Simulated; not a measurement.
## Preparing RbIO3 (R3m) as a host crystal

Aim: the runs on the perfect crystal RbIO3 (R3m) that a defect calculation needs first.

Method: plane-wave PAW DFT, PBEsol; relaxation of the host's cell and atoms, in the first sound run; inputs show where later runs differ.

## (1) Starting point

Symmetry: R3m, No. 160, trigonal system. The conventional cell has a = 6.375 Å, b = 6.375 Å, c = 7.866 Å, α = 90.00°, β = 90.00°, γ = 120.00°. Rb has 12 O at 3.09 to 3.36 Å nearest. I has 3 O at 1.82 Å nearest. Nearest to O lie 2 I at 1.82 to 2.73 Å and 4 Rb at 3.09 to 3.36 Å. Farther neighbours and most contacts between anions are not listed.

## (2) Host cell relaxation

Lattice and positions are set free, within the symmetry that the program keeps.

File cell/input.yaml:

```yaml
crystal:
  lattice:
    - [3.1877289, 1.8404362, 2.6221107]
    - [-3.1877289, 1.8404362, 2.6221107]
    - [0.0, -3.6808723, 2.6221107]
  atoms:
    - { symbol: Rb, position: [0.51564295, 0.51564295, 0.51564295] }
    - { symbol: I, position: [0.0010502, 0.0010502, 0.0010502] }
    - { symbol: O, position: [0.03653259, 0.60194167, 0.03653259] }
    - { symbol: O, position: [0.03653259, 0.03653259, 0.60194167] }
    - { symbol: O, position: [0.60194167, 0.03653259, 0.03653259] }
basis:
  ecutwfc: 420
  xc_grid: 2
hamiltonian:
  xc: pbesol
kpoints:
  mp_grid: { grid: [6, 6, 6] }
scf:
  occupations: { method: fixed }
  max_iter: 100
relax:
  f_tol: 0.005
  max_steps: 60
  cell: {}
output:
  forces: true
  stress: true
checkpoint:
  write: "../cell.run"
  compress: false
  write_wavefunctions: false
  write_every: 100000
```

Run with:

```
$ dft run input.yaml --threads 32 --pin off --max-ram 84787MiB --backend cpu --events-out ev --progress --plain --runs-dir out
```

Numbers of over 12 decimals in the logs are rounded to 6 here.

What it wrote:

```text
[... repeated set-up lines and file paths are left out, and long positions are rounded to six places ...]
Engine: dft, aarch64-unknown-linux-gnu
Pseudopotentials: kind: paw
Pseudopotential: Rb, paw, valence charge 9, recommended cutoff 420 eV (normal), Rb.paw
Pseudopotential: I, paw, valence charge 17, recommended cutoff 420 eV (normal), I.paw
Pseudopotential: O, paw, valence charge 6, recommended cutoff 420 eV (normal), O.paw
Functional definition: PBEsol
  exchange = pbesol_x
  correlation = pbesol_c
Crystal: 5 atoms, lattice volume = 92.301 Å³
Basis set: ecut = 420 eV, 1803 PW (Γ), exchange–correlation on 64×64×64 points (8 copies of the dense FFT grid, shifted against one another)
Bands: 27, of which v1, the nominal top of the filled ones, is band 22 counted from 1 (21 counted from 0)
Symmetry: 6 space group operations
Space group: R3m (ITA 160), of the structure as read, at distance tolerance 4.5e-5 Å
k-points: 32 of 216 (time reversal used)
Non-local potential: Rb, projectors of the file, l = 0: 3, l = 1: 2, l = 2: 2
Non-local potential: I, projectors of the file, l = 0: 2, l = 1: 2, l = 2: 2, l = 3: 2
Non-local potential: O, projectors of the file, l = 0: 2, l = 1: 2, l = 2: 1
PAW form: soft (Blöchl's): semilocal exchange-correlation on the pseudo side does not see the compensation charge
PAW frozen core: Rb, regenerated for the run's functional, and the local potential with it (the file was generated under x = pbe(κ = 0.804, μ = 0.219515), c = pbe(β = 0.066725))
PAW frozen core: I, regenerated for the run's functional, and the local potential with it (the file was generated under x = pbe(κ = 0.804, μ = 0.219515), c = pbe(β = 0.066725))
PAW frozen core: O, regenerated for the run's functional, and the local potential with it (the file was generated under x = pbe(κ = 0.804, μ = 0.219515), c = pbe(β = 0.066725))
PAW one-centre angular grid: Rb, 110 points (default); XC on 64 Gauss nodes
PAW one-centre angular grid: I, 590 points (default); XC on 64 Gauss nodes
PAW one-centre angular grid: O, 110 points (default); XC on 64 Gauss nodes
Initial density: superposition of atomic densities (neutral atoms: chi_scale 0, normalization atom), corrected by the library's trained network
Initial wavefunctions: pseudopotential atomic-orbital guess
Functional: x = pbesol(κ = 0.804, μ = 0.123457), c = pbesol(β = 0.046)
SCF iter   1: F=—  HF=-12329.151849 eV  |Δ(HF+E_count)|=         —  Δρ=1.23e-2  dr2=1.17e-1  Hψ=4098
preconditioner: auto → Resta (q_TF=auto, 2.411 Å⁻¹)  ε∞=3.7  [insulator: Δε(μ)=2.715 eV  Ē_g=13.392 eV  n_scr=20 (ndim 8)  ℏωp=21.9 eV  f_vac=0.060  ε∞_Penn≈3.7]
SCF iter   2: F=—  HF=-12329.123058 eV  |Δ(HF+E_count)|=   2.88e-2  Δρ=3.16e-3  dr2=4.92e-3  Hψ=1713
SCF iter   3: F=—  HF=-12329.122182 eV  |Δ(HF+E_count)|=   8.76e-4  Δρ=1.11e-3  dr2=5.95e-4  Hψ=1376
SCF iter   4: F=—  HF=-12329.122427 eV  |Δ(HF+E_count)|=   2.45e-4  Δρ=1.57e-4  dr2=2.25e-5  Hψ=1536
SCF iter   5: F=—  HF=-12329.122411 eV  |Δ(HF+E_count)|=   1.61e-5  Δρ=2.80e-5  dr2=8.26e-7  Hψ=1253
SCF iter   6: F=-12329.122412 eV  HF=-12329.122412 eV  |Δ(HF+E_count)|=   6.23e-7  Δρ=8.95e-6  dr2=5.99e-8  Hψ=3652
SCF 1 converged in 6 iterations: F = -12329.122412 eV  dr2 = 5.99e-8
  greatest PAW one-centre occupation: 1.000 electrons in one spin orbital (limit 2), on the I atom at site 1 (counted from 0), in its partial waves of l = 2
relax step   1: F+E_penalty+E_count = -12329.12241164 eV  Δ(F+E_penalty+E_count) = +0.000e0 eV  max|allowed force component| = 6.405e-1 eV/Å  Δτ_max = 0.0000 Å  P = +0.920 GPa  Ω = 92.301 Å³  (6 SCF iters, dr2 threshold 1.00e-7 eV, accepted)
[... the SCF cycles and remarks between the steps are left out from here to the last step ...]
relax step   2: F+E_penalty+E_count = -12329.14226340 eV  Δ(F+E_penalty+E_count) = -1.985e-2 eV  max|allowed force component| = 3.724e-1 eV/Å  Δτ_max = 0.0264 Å  P = +0.658 GPa  Ω = 90.355 Å³  energy of the carried Pulay correction = +5.211e-3 eV  (6 SCF iters, dr2 threshold 5.00e-7 eV, accepted)
relax step   3: F+E_penalty+E_count = -12329.14415189 eV  Δ(F+E_penalty+E_count) = -1.888e-3 eV  max|allowed force component| = 1.233e-1 eV/Å  Δτ_max = 0.0139 Å  P = -0.150 GPa  Ω = 90.410 Å³  energy of the carried Pulay correction = +5.062e-3 eV  (5 SCF iters, dr2 threshold 5.00e-7 eV, accepted)
relax step   4: F+E_penalty+E_count = -12329.14493985 eV  Δ(F+E_penalty+E_count) = -7.880e-4 eV  max|allowed force component| = 2.914e-3 eV/Å  Δτ_max = 0.0109 Å  P = -0.019 GPa  Ω = 90.312 Å³  energy of the carried Pulay correction = +5.325e-3 eV  (5 SCF iters, dr2 threshold 5.00e-7 eV, accepted)
relax step   5: F+E_penalty+E_count = -12329.14007187 eV  Δ(F+E_penalty+E_count) = +4.868e-3 eV  max|allowed force component| = 2.410e-3 eV/Å  Δτ_max = 0.0000 Å  P = -0.111 GPa  Ω = 90.312 Å³  stress off target by 1.24e-1 GPa  SCF on the basis re-selected at this cell (its energy is not comparable with the rows above)  (6 SCF iters)
relax step   6: F+E_penalty+E_count = -12329.14096318 eV  Δ(F+E_penalty+E_count) = -8.913e-4 eV  max|allowed force component| = 4.394e-3 eV/Å  Δτ_max = 0.0018 Å  P = -0.008 GPa  Ω = 90.021 Å³  energy of the carried Pulay correction = +7.800e-4 eV  (5 SCF iters, dr2 threshold 3.87e-8 eV, accepted)
iter 1 solved again at ethr=4.24e-8 eV; its pass at ethr=3.10e-3 eV (dr2=1.86e-5 eV) is discarded
SCF iter   1: F=—  HF=-12329.140300 eV  |Δ(HF+E_count)|=         —  Δρ=2.36e-5  dr2=8.45e-8  Hψ=6733
SCF iter   2: F=—  HF=-12329.140172 eV  |Δ(HF+E_count)|=   1.29e-4  Δρ=1.14e-5  dr2=2.43e-8  Hψ=1376
SCF iter   3: F=—  HF=-12329.140172 eV  |Δ(HF+E_count)|=   3.77e-8  Δρ=3.65e-6  dr2=4.41e-9  Hψ=1123
SCF iter   4: F=—  HF=-12329.140172 eV  |Δ(HF+E_count)|=   3.00e-9  Δρ=6.16e-7  dr2=3.56e-10  Hψ=1310
SCF iter   5: F=—  HF=-12329.140172 eV  |Δ(HF+E_count)|=  2.02e-10  Δρ=2.30e-7  dr2=5.36e-11  Hψ=1328
SCF iter   6: F=-12329.140172 eV  HF=-12329.140172 eV  |Δ(HF+E_count)|=  1.64e-11  Δρ=8.51e-8  dr2=2.20e-12  Hψ=2944
SCF 7 converged in 6 iterations: F = -12329.140172 eV  dr2 = 2.20e-12
relax step   7: F+E_penalty+E_count = -12329.14017176 eV  Δ(F+E_penalty+E_count) = +7.914e-4 eV  max|allowed force component| = 4.362e-3 eV/Å  Δτ_max = 0.0000 Å  P = -0.016 GPa  Ω = 90.021 Å³  stress off target by 1.78e-2 GPa  SCF on the basis re-selected at this cell (its energy is not comparable with the rows above)  (6 SCF iters)
basis re-selected at this cell: Δ(F+E_penalty+E_count) = +7.914e-4 eV, ΔP = -0.007 GPa vs the last step (what re-selecting the basis moved, of the pressure what is left beyond the Pulay correction that the steps carried, after the strain that the cell walked [...]
SCF converged after 6 iterations
Free energy (F): -12329.140172 eV
Harris-Foulkes:  -12329.140172 eV  (|F-HF|=3.64e-12)
Internal energy: -12329.140172 eV  (E = F + TS)
E sigma→0 (E₀):  -12329.140172 eV
Fermi energy:    5.736293 eV
--- Per-component energies (eV) ---
  E_band       = -494.919545
  E_kinetic    = 907.691300
  E_local      = -3869.950126  (includes V_loc(G=0)·N_el)
  E_nonlocal   = 229.967197
  E_hartree    = 1670.784830
  E_xc         = -475.665440
  E_vxc        = -545.991881  (∫ρ·V_xc dr)
  E_paw        = -7760.584215  (= ΣΔE_a)
  E_vpaw       = -558.213237  (= ΣTr[D̂ρ^β])
  E_aug_tail   = 0.007486  (compensation charges beyond the density's cutoff)
  E_ewald      = -3032.032880
  E_core_change = 0.641677  (= ΣΔE_core)
  E_smearing   = -0.000000  (= −TS)
  E_closure    = 0.000000  (closes the sum)
  Σ components = -12329.140172   (vs F -12329.140172, Δ=0.00e0)
--- Forces (eV/Å), atoms counted from 1 ---
  atom   1  Rb    -0.00000000     0.00000000     0.00265218
  atom   2  I      0.00000000     0.00000000     0.00436239
  atom   3  O     -0.00112196     0.00064777    -0.00233798
  atom   4  O     -0.00000000    -0.00129553    -0.00233798
  atom   5  O      0.00112196     0.00064777    -0.00233798
  max |Σ_I F_I| component: 6.23e-7 eV/Å
--- Stress (GPa, compression-positive) ---
       -0.017823       0.000000       0.000000
        0.000000      -0.017823       0.000000
        0.000000       0.000000      -0.011152
  P = ⅓ Tr σ = -0.0156 GPa (-0.156 kbar)
--- Relaxed structure (5 steps of the walk, 5 accepted, 2 SCFs on fresh bases) ---
  F+E_penalty+E_count = -12329.14017176 eV   max|allowed force component| = 4.362e-3 eV/Å   (the final SCF, on the basis selected at the relaxed cell)
  cell:  # Å, volume = 90.0206 Å³
    - [3.154873, 1.821467, 2.610884]
    - [-3.154873, 1.821467, 2.610884]
    - [2.808056935151552e-18, -3.642933, 2.610884]
  atoms:
    - { symbol: Rb, position: [0.514354, 0.514354, 0.514354] }
    - { symbol: I, position: [0.002750, 0.002750, 0.002750] }
    - { symbol: O, position: [0.039219, 0.596157, 0.039219] }
    - { symbol: O, position: [0.039219, 0.039219, 0.596157] }
    - { symbol: O, position: [0.596157, 0.039219, 0.039219] }
```

The job ended after 2.4 s (32 threads of Arm Neoverse V2, shared host; peak memory 0.25 GiB; 50 s of CPU time).

Step by step:

```csv
step,energy less that of the first step (eV),largest force component (eV/Å),pressure (GPa),volume (Å³)
1,0.0000,0.6405,0.92,92.30
2,-0.0199,0.3724,0.66,90.35
3,-0.0217,0.1233,-0.15,90.41
4,-0.0225,0.0029,-0.02,90.31
5,-0.0177,0.0024,-0.11,90.31
6,-0.0186,0.0044,-0.01,90.02
7*,-0.0178,0.0044,-0.02,90.02
```

Relaxation steps marked * repeat the geometry before them on a plane-wave basis chosen anew for their cell, so energy and pressure can jump there. The log counts 2 steps on a newly chosen plane-wave basis, not all of them marked here; energy and pressure can jump at such steps.

Forces are held to the 6 operations that the run works with; a distortion that breaks them can't arise in this run.

```csv
"conventional cell, symmetrised",before,after,change
a (Å),6.375,6.310,-1.0 %
b (Å),6.375,6.310,-1.0 %
c (Å),7.866,7.833,-0.4 %
volume (Å³/atom),18.46,18.00,-2.5 %
```

The atoms that moved most (Å, as changes of fractional coordinates times the final cell):

```csv
atom,dx,dy,dz,length
O5,-0.027,-0.015,-0.001,0.031
O4,0.000,0.031,-0.001,0.031
O3,0.027,-0.015,-0.001,0.031
I2,0.000,0.000,0.013,0.013
Rb1,0.000,0.000,-0.010,0.010
```

The relaxed structure:

```xyz
5
Lattice="3.1549 1.8215 2.6109 -3.1549 1.8215 2.6109 0.0000 -3.6429 2.6109" Properties=species:S:1:pos:R:3 pbc="T T T"
Rb    0.0000    0.0000    4.0287
I     0.0000    0.0000    0.0215
O    -1.7571    1.0144    1.7613
O     0.0000   -2.0289    1.7613
O     1.7571    1.0144    1.7613
```

Numbers from this step:

| Property | Result |
| --- | --- |
| pressure | -0.01560 GPa |

The relaxation ends with a largest force component of 0.0044 eV/Å and a pressure of -0.02 GPa.

## (3) Dielectric tensors of the host

The response to a uniform electric field gives the electronic dielectric tensor.

This step: plane-wave PAW DFPT, PBEsol; dielectric tensors, Born charges and zone-centre modes of the host.

File eps/input.yaml:

```yaml
crystal:
  lattice:
    - [3.1548727064, 1.8214666229, 2.610883741]
    - [-3.1548727064, 1.8214666229, 2.610883741]
    - [0.0, -3.642933196, 2.6108837757]
  atoms:
    - { symbol: Rb, position: [0.5143537964, 0.5143537964, 0.5143537964] }
    - { symbol: I, position: [0.0027504219, 0.0027504219, 0.0027504219] }
    - { symbol: O, position: [0.03921915, 0.5961574818, 0.03921915] }
    - { symbol: O, position: [0.03921915, 0.03921915, 0.5961574818] }
    - { symbol: O, position: [0.5961574818, 0.03921915, 0.03921915] }
basis:
  ecutwfc: 420
hamiltonian:
  xc: pbesol
kpoints:
  mp_grid: { grid: [6, 6, 6] }
scf:
  occupations: { method: fixed }
  max_iter: 100
phonons:
  method: dfpt
  dielectric: true
  rigid_motions: translations
```

What it wrote:

```text
[...]
Crystal: 5 atoms, lattice volume = 90.021 Å³
Basis set: ecut = 420 eV, 1773 PW (Γ), exchange–correlation on 60×60×60 points (8 copies of the dense FFT grid, shifted against one another)
Bands: 27, of which v1, the nominal top of the filled ones, is band 22 counted from 1 (21 counted from 0)
Symmetry: 6 space group operations
k-points: 112 of 216 (irreducible under 1 space group operation, time reversal used)
[...]
SCF iter   1: F=—  HF=-12329.171290 eV  |Δ(HF+E_count)|=         —  Δρ=1.28e-2  dr2=1.25e-1  Hψ=14333
[...]
SCF iter   9: F=-12329.140172 eV  HF=-12329.140172 eV  |Δ(HF+E_count)|=  4.02e-10  Δρ=2.01e-7  dr2=2.98e-11  Hψ=24552
SCF 1 converged in 9 iterations: F = -12329.140172 eV  dr2 = 2.98e-11
[...]
NSCF: frozen V_eff on 6 k-points
DFPT response loops at Γ: preconditioner auto → none (the input reference at scf.mixing.eps_inf says where Resta's filter doesn't serve); β = 0.50; Broyden in place of MSR1
── the response to a field inside a basis, on 8×8×8 k-points: an SCF that follows is theirs, and a resumed run solves both again ──
Bands: 23, of which v1, the nominal top of the filled ones, is band 22 counted from 1 (21 counted from 0)
k-points: 60 of 512 (time reversal used)
[...]
Eigensolver: Dense (60 Hₖ)
SCF iter   1: F=—  HF=-12329.137656 eV  |Δ(HF+E_count)|=         —  Δρ=3.96e-4  dr2=2.64e-5
[...]
SCF iter   4: F=-12329.137659 eV  HF=-12329.137659 eV  |Δ(HF+E_count)|=   4.74e-7  Δρ=3.77e-6  dr2=1.76e-8
SCF 1 converged in 4 iterations: F = -12329.137659 eV  dr2 = 1.76e-8
[...]
WARN: field response: ε∞ stands inside a basis, on 8×8×8 points; [...]
SCF converged after 9 iterations
Free energy (F): -12329.140172 eV
[...]
Internal energy: -12329.140172 eV  (E = F + TS)
E sigma→0 (E₀):  -12329.140172 eV
Fermi energy:    5.736292 eV
[...]
--- Band table (eV; the first three rows and the last of 112) ---
[...]
--- Phonons (Γ-DFPT): 6 representative perturbations + reference, on 112 of 216 k-points (Σ response iterations 20) ---
  k mesh reduced under 1 symmetry operation, with k and −k counted as one. Each operation leaves every solved perturbation unchanged. A smaller set is not considered because the run solves the response to a homogeneous field
  ASR residual: 1.019e-4 → 0.000e0 eV/Å²; symmetrization residual: 8.158e-6 eV/Å²
  ASR residual per site (eV/Å²): 4.02e-5 1.02e-4 2.69e-5 2.86e-5 2.69e-5
  Γ frequencies (cm⁻¹): 0.00 0.00 0.00 78.42 80.48 80.48 128.37 166.16 166.16 278.76 278.76 317.78 670.82 670.82 705.95
  ε∞ (high-frequency dielectric tensor):
        4.112244     0.000000     0.000000
        0.000000     4.112244    -0.000000
        0.000000    -0.000000     3.511081
  ε⁰ (static dielectric tensor: ions relaxed, cell fixed):
        9.154041     0.000000    -0.000000
        0.000000     9.154041    -0.000000
       -0.000000    -0.000000     7.482277
  ε⁰ − ε∞ (ionic part):
        5.041796     0.000000    -0.000000
        0.000000     5.041796    -0.000000
       -0.000000    -0.000000     3.971196
  softest optical mode at Γ: 78.42 cm⁻¹; the repairs (sum rule, projections) moved no ω² at Γ by more than (1.62 cm⁻¹)²
  Born effective charges Z* (e; rows j = field, columns β = displacement):
    site 0:
         1.29529    0.00000    0.00000
         0.00000    1.29529   -0.00000
         0.00000   -0.00000    1.24688
    site 1:
         4.36725    0.00000    0.00000
         0.00000    4.36725   -0.00000
         0.00000   -0.00000    3.05782
    site 2:
        -2.33690    0.77836    1.07331
         0.77836   -1.43812   -0.61968
         0.47595   -0.27479   -1.43490
    site 3:
        -0.98873   -0.00000   -0.00000
        -0.00000   -2.78629    1.23935
        -0.00000    0.54958   -1.43490
    site 4:
        -2.33690   -0.77836   -1.07331
        -0.77836   -1.43812   -0.61968
        -0.47595   -0.27479   -1.43490
  Z* charge neutrality: 2.044e-3 e pre-enforcement
  solved inside a basis spanned on kpoints, on 8×8×8 k-points, its susceptibility summed on 10×10×10: ε∞ is read to err by 1.2e-2, Z* by 2.1e-2 e (field_mesh: kpoints solves on kpoints); Z* is corrected for what the basis lacks
  optical modes at Γ without the LO–TO term, one row a degenerate level:
      ω (cm⁻¹)  modes    IR ((D/Å)²/amu)
         78.42      1             0.6678
         80.48      2             1.6228
        128.37      1             0.0000
        166.16      2             0.7851
        278.76      2             3.3588
        317.78      1             4.5092
        670.82      2            46.5325
        705.95      1             7.1562
  optical modes at Γ + LO–TO along q̂ = [1.0000, 0.0000, 0.0000]:
      ω (cm⁻¹)  modes    IR ((D/Å)²/amu)
         78.42      1             0.6678
         80.48      1             0.8114
         97.23      1             0.3230
        128.37      1             0.0000
        166.16      1             0.3925
        171.26      1             0.2233
        278.76      1             1.6794
        292.12      1             1.0276
[...]
optical modes at Γ + LO–TO along q̂ = [0.0000, 1.0000, 0.0000]:
      ω (cm⁻¹)  modes    IR ((D/Å)²/amu)
[...]
317.78      1             4.5092
        670.82      1            23.2663
        705.95      1             7.1562
        767.03      1            24.5757
  optical modes at Γ + LO–TO along q̂ = [0.0000, 0.0000, 1.0000]:
      ω (cm⁻¹)  modes    IR ((D/Å)²/amu)
         80.48      2             1.6228
         96.43      1             0.3236
        128.37      1             0.0000
        166.16      2             0.7851
        278.76      2             3.3588
        358.89      1             3.7065
        670.82      2            46.5325
        742.04      1             8.3031
```

Elapsed: 16 s, on 32 threads; peak memory 1.2 GiB; 6 min of CPU time.

The column dr2 measures how far the density is from self-consistency, as an energy; F and HF (Harris–Foulkes) agree once it is small.

Electronic dielectric tensor:

```
4.11 0.00 0.00
0.00 4.11 0.00
0.00 0.00 3.51
```

Static dielectric tensor:

```
9.15 0.00 0.00
0.00 9.15 0.00
0.00 0.00 7.48
```

The principal values of the electronic dielectric tensor are 3.51, 4.11 and 4.11. The principal values of the static dielectric tensor are 7.48, 9.15 and 9.15.

(Part 1 of 2 ends here.)

[Logs are printed without paths, hosts, clocks, repeated set-up lines and the standing remarks that a program may print on its own settings, such as how far it seeks lower states.]

[Hosts, paths, dates, database ids (printed as entryN), source tags and the programs' standing remarks are cut or masked in the printed files.]

[Runs of the host that timed out are not shown.]

[For some hosts the program warned that the k-mesh of the response run may be too coarse for force constants and the static dielectric constant; such warnings are not always shown.]
